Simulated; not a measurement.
# IrSI (model structure) sheet: optical absorption, part 2 of 2

Aim: how much light one layer of IrSI (model structure) absorbs, and at which energies. The cell was made here by substitution or stacking, whether or not such a phase is known.

DFT, PBE, plane-wave PAW, default files, scalar-relativistic, independent-particle optical response without local fields.

So far: Starting point; Relaxation.

## Step 3: Ground state and bands

First the ground state: is it a metal or has it a gap?

This step: DFT, PBE, plane-wave PAW, default files, scalar-relativistic, ground state.

Input file input.yaml:

```yaml
crystal:
  lattice:
    - [3.6402390401, 0.0010432255, 0.0]
    - [-1.8210718191, 3.1519896553, 0.0]
    - [0.0, 0.0, 29.3188043746]
  atoms:
    - { symbol: Ir, position: [0.000825085, -0.000825085, 0.3292233092] }
    - { symbol: I, position: [0.3341379831, 0.6658620169, 0.2679684679] }
    - { symbol: S, position: [0.6675009019, 0.3324990981, 0.3676893823] }
  periodic: [true, true, false]
kpoints:
  mp_grid: { grid: [8, 8, 1] }
  band_path:
    path:
      - [0.0, 0.0, 0.0]
      - [0.0, -0.5, 0.0]
      - [0.33333333, -0.66666667, 0.0]
      - [0.0, 0.0, 0.0]
    npoints: 20
scf:
  occupations: { method: fermi_dirac, width: 0.05 }
  n_extra_bands: 7
hamiltonian:
  xc: pbe
  pseudopotentials: { kind: paw }
output:
  forces: true
  stress: true
  populations: true
  write_bands: true
  write_density: true
  write_potential: true
  elf: true
  volumetric_format: npy
```

Started as:

```bash
> dft run input.yaml --threads 4 --pin off --max-ram 8192MiB --backend cpu --events-out ev --progress --plain --runs-dir out
```

Numbers of over 12 decimals in the logs are rounded to 6 here.

The program printed:

```text
[...]
Crystal: 3 atoms, lattice volume = 336.460 Å³
Basis set: ecut = 420 eV, 6493 PW (Γ), exchange–correlation on 50×50×400 points (8 copies of the dense FFT grid, shifted against one another)
Bands: 27, of which v1, the nominal top of the filled ones, is band 20 counted from 1 (19 counted from 0)
Symmetry: 2 space group operations
[...]
k-points: 21 of 64 (time reversal used)
[...]
SCF iter   1: F=—  HF=-20350.435659 eV  |F-HF|=—  |Δ(HF+E_count)|=         —  Δρ=2.27e-3  dr2=3.93e-2  ethr=1.77e-3  ⟨swp⟩=17.1  Hψ=5190  notcnv=0  defer=15
[...]
SCF iter   8: F=-20350.436743 eV  HF=-20350.436743 eV  |F-HF|=5.23e-8  |Δ(HF+E_count)|=   6.51e-7  Δρ=6.63e-6  dr2=9.56e-8  ethr=2.50e-10  ⟨swp⟩=27.1  Hψ=7041  notcnv=0
SCF 1 converged in 8 iterations: F = -20350.436743 eV  dr2 = 9.56e-8
[...]
NSCF: frozen V_eff on 61 k-points
SCF converged after 8 iterations
Free energy (F): -20350.436743 eV
[...]
Internal energy: -20350.436595 eV  (E = F + TS)
E sigma→0 (E₀):  -20350.436669 eV
Entropy (-TS):   -0.000149 eV (-0.050 meV/atom)
Fermi energy:    -4.538919 eV
[...]
--- Forces (eV/Å), atoms counted from 1 ---
  atom   1  Ir     0.00001845    -0.00001065    -0.00084757
  atom   2  I      0.00037221    -0.00021475     0.00080933
  atom   3  S     -0.00038902     0.00022445     0.00011747
  max |Σ_I F_I| component: 7.92e-5 eV/Å
--- 2D stress c σ (N/m, compression-positive) ---
       -0.008126      -0.000391      -0.000000
       -0.000391      -0.008578       0.000000
        0.000000       0.000000       0.000000
  P = ½ c Tr σ = -0.0084 N/m
--- Band table (eV; the first three rows and the last of 21) ---
  k-point 0: bands = [... 16 lower, -7.1848, -5.8117, -5.8115, -5.2300, -2.4894, -2.4892, -1.6429, -0.5309, ... 3 higher]
  k-point 1: bands = [... 16 lower, -7.4589, -6.3916, -5.6426, -4.9067, -3.2051, -2.6995, -1.2916, -0.1247, ... 3 higher]
  k-point 2: bands = [... 16 lower, -7.7949, -6.4320, -5.6317, -5.3405, -3.6238, -2.9699, -0.5249, 0.0274, ... 3 higher]
  k-point 20: bands = [... 16 lower, -7.5963, -6.2492, -6.2431, -6.0838, -3.4692, -3.0928, -1.4874, 0.0884, ... 3 higher]
  the weakly bound empty levels are not read free of the cell's end (no_gap_told)
--- Löwdin populations: 3 sites ---
  site symbol       q [e]
     0     Ir     16.6353
     1      I     17.0397
     2      S      6.0776
  spilling = 0.006183 (of n_electrons = 40.000000)
```

It took 8.1 s on 4 threads of Intel Xeon Platinum 8488C (Sapphire Rapids), shared host; peak memory 0.86 GiB; 31 s of CPU time.

Reading the cycles: dr2 is the Hartree energy of the density residual (eV), the measure of convergence; HF is the Harris–Foulkes estimate of the energy, which meets the free energy F at convergence.

This step gave:

| Quantity | Value |
| --- | --- |
| free energy | -20350.4367 eV |
| Fermi energy | -4.539 eV |
| gap by band count | 0.7162 eV |
| electrons | 40 |
| symmetry operations | 2 |
| gap on the path | 0.6365 eV |
| least direct gap on the path | 1.322 eV |

There is a gap, 0.64 eV on the path, so no carriers' term is needed.

The electronic bands at the labelled points (eV, zero at the Fermi level; v1 is the highest filled band, c1 the lowest empty one):

```tsv
point	v4	v3	v2	v1	c1	c2	c3	c4
Γ	-2.65	-1.27	-1.27	-0.69	2.05	2.05	2.90	4.01
halfway	-3.26	-1.89	-1.09	-0.80	0.92	1.57	4.01	4.57
M	-3.06	-1.71	-1.70	-1.54	1.07	1.45	3.05	4.63
halfway	-3.52	-1.99	-1.73	-0.96	0.55	1.43	3.58	5.83
K	-3.67	-1.89	-1.74	-1.03	0.29	1.59	3.76	6.18
halfway	-3.15	-1.91	-1.46	-0.54	0.96	1.08	4.35	5.03
Γ	-2.65	-1.27	-1.27	-0.69	2.05	2.05	2.90	4.01
```

Valence density in the ca plane at fractional y = 0.332, with atoms of S within 0.2 Å of it. It is the smooth field of the valence electrons, not physical close to the nuclei.

Ten even steps from '0' (0.0 e/Å³) to '9' (1.1 e/Å³), each cell a mean:
```
00000000000000000011111123454310000000000000
00000000000000000000000114788731000000000000
00000000000000000000000014856951000000000000
00000000000000000000000014845951000000000000
00000000000000000000000114788731000000000000
00000000000000000011111123565310000000000000
00000000000000000123332233322100000000000000
00000000000000000134443344311000000000000000
00000000000000000134543345311000000000000000
00000000000000000123332233321100000000000000
```
Atoms in or near the plane, at fractional coordinates: S at (0.37, 0.67).

Electrostatic potential energy in the ca plane at fractional y = 0.332, with atoms of S within 0.2 Å of it. With pseudopotentials it is smooth inside the atoms' cores, unlike the true potential.

Values in eV, 6 rows by 16 columns, each cell a mean:
```
 -1  -1  -1  -1  -2  -4  -4  -5 -18  -7   0   1   1   1   1   1
 -1  -1  -1  -1  -1  -2  -2  -8 -28 -17   0   1   1   1   1   1
 -1  -1  -1  -1  -1  -2  -2  -6 -28 -15   0   1   1   1   1   1
 -1  -1  -1  -1  -2  -6  -5  -6 -11  -4   1   1   1   1   1   1
 -1  -1  -1  -1  -3 -13 -10 -12  -4   0   1   1   1   1   1   1
 -1  -1  -1  -1  -3 -11  -8 -10  -5  -1   1   1   1   1   1   1
```
Atoms in or near the plane, at fractional coordinates: S at (0.37, 0.67).

## Step 4: Spectrum

With the density converged, the vertical transitions are summed over the zone.

This step: DFT, PBE, plane-wave PAW, default files, scalar-relativistic, independent-particle optical response without local fields.

input.yaml, the sections that differ from step 3:

```yaml
kpoints:
  mp_grid: { grid: [8, 8, 1] }
scf:
  occupations: { method: fixed }
output:
  optics:
    e_range: [0, 12]
    de: 0.05
    sigma: 0.1
    nscf_kmesh: { grid: [15, 15, 1] }
    bands: { spectra_wanted_up_to: 12 }
# crystal, hamiltonian: as in step 3
```

The program printed:

```text
[...]
Crystal: 3 atoms, lattice volume = 336.460 Å³
Basis set: ecut = 420 eV, 6493 PW (Γ)
Bands: 24, of which v1, the nominal top of the filled ones, is band 20 counted from 1 (19 counted from 0)
Symmetry: 2 space group operations
[...]
k-points: 21 of 64 (time reversal used)
[...]
SCF iter   1: F=—  HF=-20350.436227 eV  |F-HF|=—  |Δ(HF+E_count)|=         —  Δρ=2.29e-3  dr2=3.91e-2  ethr=1.77e-3  ⟨swp⟩=7.9  Hψ=2952  notcnv=0  defer=42
[...]
SCF iter  14: F=-20350.436768 eV  HF=-20350.436768 eV  |F-HF|=4.37e-11  |Δ(HF+E_count)|=  3.64e-12  Δρ=8.51e-9  dr2=1.88e-12  ethr=1.00e-12  ⟨swp⟩=2.7  Hψ=858  notcnv=0
SCF 1 converged in 14 iterations: F = -20350.436768 eV  dr2 = 1.88e-12
[...]
output.optics: what the bands over the 64 summed would add to eps1, eps2 and the energy-loss function is held between a lower and an upper bound (9 Lanczos steps). eps1, eps2 and their loss function (loss_summed_bands) are given on every row as the summed bands alone make them. Along an axis, on a row where the two bounds hold the loss function to about 1 % of the greater of itself and 0.5 % of |1/eps|, its cell (loss_completed) is given, with the completed eps1 and eps2 that it is formed of (a cell that is left empty reads nan in the table and null in the record). The two bounds hold it so along every axis on all 241 rows up to 12.000 eV. [rest of the remark cut]
SCF converged after 14 iterations
Free energy (F): -20350.436768 eV
[...]
Internal energy: -20350.436768 eV  (E = F + TS)
E sigma→0 (E₀):  -20350.436768 eV
Fermi energy:    -4.906733 eV
[...]
--- Band table (eV; the first three rows and the last of 21) ---
  k-point 0: bands = [... 16 lower, -7.1849, -5.8117, -5.8115, -5.2300, -2.4894 (-2.4894°), -2.4892 (-2.4892°), -1.6420, -0.5503]
  k-point 1: bands = [... 16 lower, -7.4590, -6.3916, -5.6427, -4.9067, -3.2051, -2.6995, -1.2908, -0.1585]
  k-point 2: bands = [... 16 lower, -7.7949, -6.4320, -5.6318, -5.3405, -3.6239, -2.9699, -0.5243, 0.0273]
  k-point 20: bands = [... 16 lower, -7.5963, -6.2492, -6.2432, -6.0839, -3.4693, -3.0929, -1.4874, 0.0885]
  ° read free of the cell's end (the report's vacuum.weakly_bound_levels)
```

Run time: 63 s. Hardware: 4 threads; peak memory 1.9 GiB; 4.1 min of CPU time.

Read-outs, printed or worked out from the files:

```
static polarisability along x                         : 8.615 Å
onset (0.5 % absorbance, or the direct gap if higher) : 1.323 eV
strongest absorbance peak                             : 4.187 eV
peak absorbance                                       : 17.20 %
least direct gap on the mesh                          : 1.323 eV
bands summed                                          : 64
spectra valid up to                                   : 17.78 eV
program's estimate of the k-sum error in Im epsilon   : 0.11 %
electrons in the f-sum                                : 22.59
```

The absorbance of the free sheet, E ∥ x or y has structure finer than the step of the table below, so its rows give means over 0.25 eV, whole bins alone (the curve runs from 0 to 12 eV). Peaks (eV: height): 1.550: 16.6, 2.200: 15.1, 2.850: 16.1, 4.200: 17.1, 4.500: 16.5, 9.850: 14.8, 11.300: 14.4.

Absorbance of the free sheet, E ∥ x or y against photon energy; means over each step:

```tsv
photon energy (eV)	absorbance of the free sheet, E ∥ x or y (%)
0.75	0
1.00	0.00247
1.25	1.57
1.50	13.0
1.75	10.1
2.00	11.3
2.25	14.4
2.50	9.84
2.75	13.6
3.00	9.23
3.25	7.91
3.50	5.29
3.75	0.635
4.00	5.20
4.25	14.7
4.50	15.3
4.75	12.2
5.00	8.97
5.25	9.67
5.50	12.3
5.75	9.76
6.00	8.77
6.25	11.4
6.50	13.7
6.75	13.0
7.00	11.1
7.25	10.2
7.50	10.1
7.75	10.0
8.00	9.72
8.25	10.1
8.50	10.3
8.75	11.2
9.00	10.9
9.25	11.0
9.50	10.8
9.75	13.6
10.00	13.3
10.25	13.3
10.50	14.3
10.75	12.0
11.00	10.9
11.25	13.7
11.50	11.6
11.75	10.9
```

The Im polarisability per area, E ∥ x or y has structure finer than the step of the table below, so its rows give means over 0.25 eV, whole bins alone (the curve runs from 0 to 12 eV). Peaks (eV: height): 1.550: 20.4, 2.150: 12.8, 2.850: 10.6, 4.200: 7.82.

Im polarisability per area, E ∥ x or y against photon energy; means over each step:

```tsv
photon energy (eV)	Im polarisability per area, E ∥ x or y (Å)
0.75	0
1.00	0.00343
1.25	1.94
1.50	15.9
1.75	10.2
2.00	10.1
2.25	11.9
2.50	6.92
2.75	9.04
3.00	5.49
3.25	4.16
3.50	2.59
3.75	0.274
4.00	2.26
4.25	6.45
4.50	6.34
4.75	4.66
5.00	3.11
5.25	3.21
5.50	4.03
5.75	2.96
6.00	2.52
6.25	3.26
6.50	3.87
6.75	3.51
7.00	2.82
7.25	2.47
7.50	2.37
7.75	2.26
8.00	2.12
8.25	2.13
8.50	2.13
8.75	2.27
9.00	2.14
9.25	2.10
9.50	2.01
9.75	2.56
10.00	2.42
10.25	2.36
10.50	2.51
10.75	2.02
11.00	1.76
11.25	2.23
11.50	1.81
11.75	1.65
```

Re polarisability per area, E ∥ x or y against photon energy:

```tsv
photon energy (eV)	Re polarisability per area, E ∥ x or y (Å)
0.0	8.61
0.5	9.11
1.0	11.5
1.5	15.8
2.0	7.05
2.5	0.0376
3.0	-3.88
3.5	-2.37
4.0	5.95
4.5	1.08
5.0	-0.494
5.5	-0.202
6.0	0.451
6.5	0.0973
7.0	-0.786
7.5	-0.338
8.0	-0.407
8.5	-0.340
9.0	-0.373
9.5	-0.0559
10.0	-0.777
10.5	-0.915
11.0	-0.769
11.5	-1.49
12.0	-1.39
```

## Step 5: Static response with local fields

A static field by perturbation theory: the induced potential is included, and the Born charges come with it.

This step: DFT, PBE, plane-wave PAW, default files, scalar-relativistic, static field response by perturbation theory with local fields.

input.yaml: that of step 4 with these lines changed.

```diff
@@ -17,8 +17,2 @@
   pseudopotentials: { kind: paw }
-output:
-  optics:
-    e_range: [0, 12]
-    de: 0.05
-    sigma: 0.1
-    nscf_kmesh: { grid: [15, 15, 1] }
-    bands: { spectra_wanted_up_to: 12 }
+dielectric: {}
```

The program printed:

```text
[...]
Crystal: 3 atoms, lattice volume = 336.460 Å³
Basis set: ecut = 420 eV, 6493 PW (Γ), exchange–correlation on 50×50×400 points (8 copies of the dense FFT grid, shifted against one another)
Bands: 24, of which v1, the nominal top of the filled ones, is band 20 counted from 1 (19 counted from 0)
Symmetry: 2 space group operations
k-points: 34 of 64 (irreducible under 1 space group operation, time reversal used)
[...]
SCF iter   1: F=—  HF=-20350.436429 eV  |F-HF|=—  |Δ(HF+E_count)|=         —  Δρ=2.29e-3  dr2=3.92e-2  ethr=1.77e-3  ⟨swp⟩=7.9  Hψ=4780  notcnv=0  defer=68
[...]
SCF iter  11: F=-20350.436726 eV  HF=-20350.436726 eV  |F-HF|=8.44e-10  |Δ(HF+E_count)|=   1.99e-9  Δρ=9.85e-8  dr2=1.40e-11  ethr=1.00e-12  ⟨swp⟩=18.0  Hψ=6103  notcnv=0
SCF 1 converged in 11 iterations: F = -20350.436726 eV  dr2 = 1.40e-11
[...]
DFPT response loops at Γ: preconditioner auto → none (the input reference at scf.mixing.eps_inf says where Resta's filter doesn't serve); β = 0.50; Broyden in place of MSR1
── the response to a field inside a basis, on 8×8×1 k-points: an SCF that follows is theirs, and a resumed run solves both again ──
Bands: 21, of which v1, the nominal top of the filled ones, is band 20 counted from 1 (19 counted from 0)
k-points: 20 of 64 (time reversal used)
[...]
Eigensolver: Dense (20 Hₖ)
SCF iter   1: F=—  HF=-20350.425848 eV  |F-HF|=—  |Δ(HF+E_count)|=         —  Δρ=9.97e-5  dr2=1.08e-5  ethr=1.00e-1
[...]
SCF iter   5: F=-20350.425855 eV  HF=-20350.425855 eV  |F-HF|=2.32e-8  |Δ(HF+E_count)|=   8.86e-8  Δρ=6.31e-6  dr2=5.82e-8  ethr=4.43e-9
SCF 1 converged in 5 iterations: F = -20350.425855 eV  dr2 = 5.82e-8
[...]
SCF converged after 11 iterations
Free energy (F): -20350.436726 eV
[...]
Internal energy: -20350.436726 eV  (E = F + TS)
E sigma→0 (E₀):  -20350.436726 eV
Fermi energy:    -4.906830 eV
[...]
--- Band table (eV; the first three rows and the last of 34) ---
  k-point 0: bands = [... 16 lower, -7.1850, -5.8118, -5.8116, -5.2301, -2.4895 (-2.4895°), -2.4893 (-2.4893°), -1.6429, -0.5324]
  k-point 1: bands = [... 16 lower, -7.4591, -6.3917, -5.6428, -4.9068, -3.2052, -2.6996, -1.2917, -0.1269]
  k-point 2: bands = [... 16 lower, -7.7950, -6.4321, -5.6319, -5.3406, -3.6240, -2.9700, -0.5250, 0.0273]
  k-point 33: bands = [... 16 lower, -7.5964, -6.2493, -6.2433, -6.0840, -3.4694, -3.0930, -1.4875, 0.0884]
  ° read free of the cell's end (the report's vacuum.weakly_bound_levels)
--- Dielectric response (ions clamped): 3 representative field directions + reference, inside a basis on a mesh of 64 k-points (Σ response iterations 21) ---
  ε∞ (high-frequency dielectric tensor):
        4.474729    -0.000723    -0.000339
       -0.000723     4.473893     0.000196
       -0.000339     0.000196     1.175649
  α∞ (the layer's polarisability for a field applied outside it; Å, Gaussian; ε∞ is over the cell's 29.319 Å):
        8.106947    -0.001687    -0.000792
       -0.001687     8.104996     0.000457
       -0.000792     0.000457     0.409810
  Born effective charges Z* (e; rows j = field, columns β = displacement):
    site 0:
        -0.11557   -0.00985    0.00273
        -0.00985   -0.12696   -0.00158
        -0.00023    0.00013    0.05060
    site 1:
        -1.74674   -0.00460   -0.00305
        -0.00460   -1.75206    0.00176
         0.00003   -0.00002   -0.12068
    site 2:
         1.86231    0.01445    0.00031
         0.01445    1.87901   -0.00018
         0.00020   -0.00012    0.07008
  Z* charge neutrality: 3.793e-3 e pre-enforcement
  solved inside a basis spanned on kpoints, on 8×8×1 k-points, its susceptibility summed on 14×14×1: ε∞ is read to err by 1.6e-2, Z* by 2.0e-2 e (field_mesh: kpoints solves on kpoints); Z* is corrected for what the basis lacks
```

Wall time 42 s (4 threads); peak memory 1.6 GiB.

Read-outs, printed or worked out from the files:

```
static polarisability along x : 8.107 Å
```

Polarisability per area with local fields (Å):

```
8.11 0.00 0.00
0.00 8.11 0.00
0.00 0.00 0.41
```

Diagonal elements. Born, by row:

```tsv
atom	Z*xx (e)	Z*yy (e)	Z*zz (e)
Ir1	-0.116	-0.127	0.051
I2	-1.747	-1.752	-0.121
S3	1.862	1.879	0.07
```

The principal values of the polarisability per area with local fields are 0.41, 8.10 and 8.11 Å.

## Step 6: What came out

| Item | Value |
| --- | --- |
| gap on the path | 0.636 eV |
| least direct gap on the path | 1.32 eV |
| static polarisability along x | 8.61 Å |
| onset (0.5 % absorbance, or the direct gap if higher) | 1.32 eV |
| strongest absorbance peak | 4.19 eV |
| peak absorbance | 17.2 % |
| static polarisability along x (static response with local fields) | 8.11 Å |

What this shows: At this level (PBE, independent particles) the IrSI sheet has a static in-plane polarisability of 8.61 Å (8.11 Å with local fields) and absorbs 14.9 % of green light at normal incidence. The gap is indirect (0.64 eV), so absorption without phonons can begin only at the direct gap of 1.32 eV. Lines 0.1 eV wide carry a tail of absorption under the direct gap, past the threshold already at 1.23 eV. In the base run the highest peak of the absorbance is 17.2 % of normally incident light, at 4.19 eV (E ∥ x, up to 12 eV). With local fields and the functional's kernel the static response is 8.11 against 8.61 for independent particles (-6 %). In the base spectrum excitons and phonon-assisted transitions are missing, and so are local fields; PBE gaps are as a rule too small, which pulls the onset down and the polarisability up. In the base run ε includes the program's bounded estimate of what the bands above those summed add. Spin-orbit coupling is left out although heavy atoms are present. In the base run the cell is 29.3 Å high, and the in-plane polarisability is (ε − 1) times that height over 4π; a run in another cell uses its own height.

[Logs are printed without paths, hosts, clocks, repeated set-up lines and the standing remarks that a program may print on its own settings, such as how far it seeks lower states.]

[Hosts, paths, dates, database ids (printed as entryN), source tags and the programs' standing remarks are cut or masked in the printed files.]
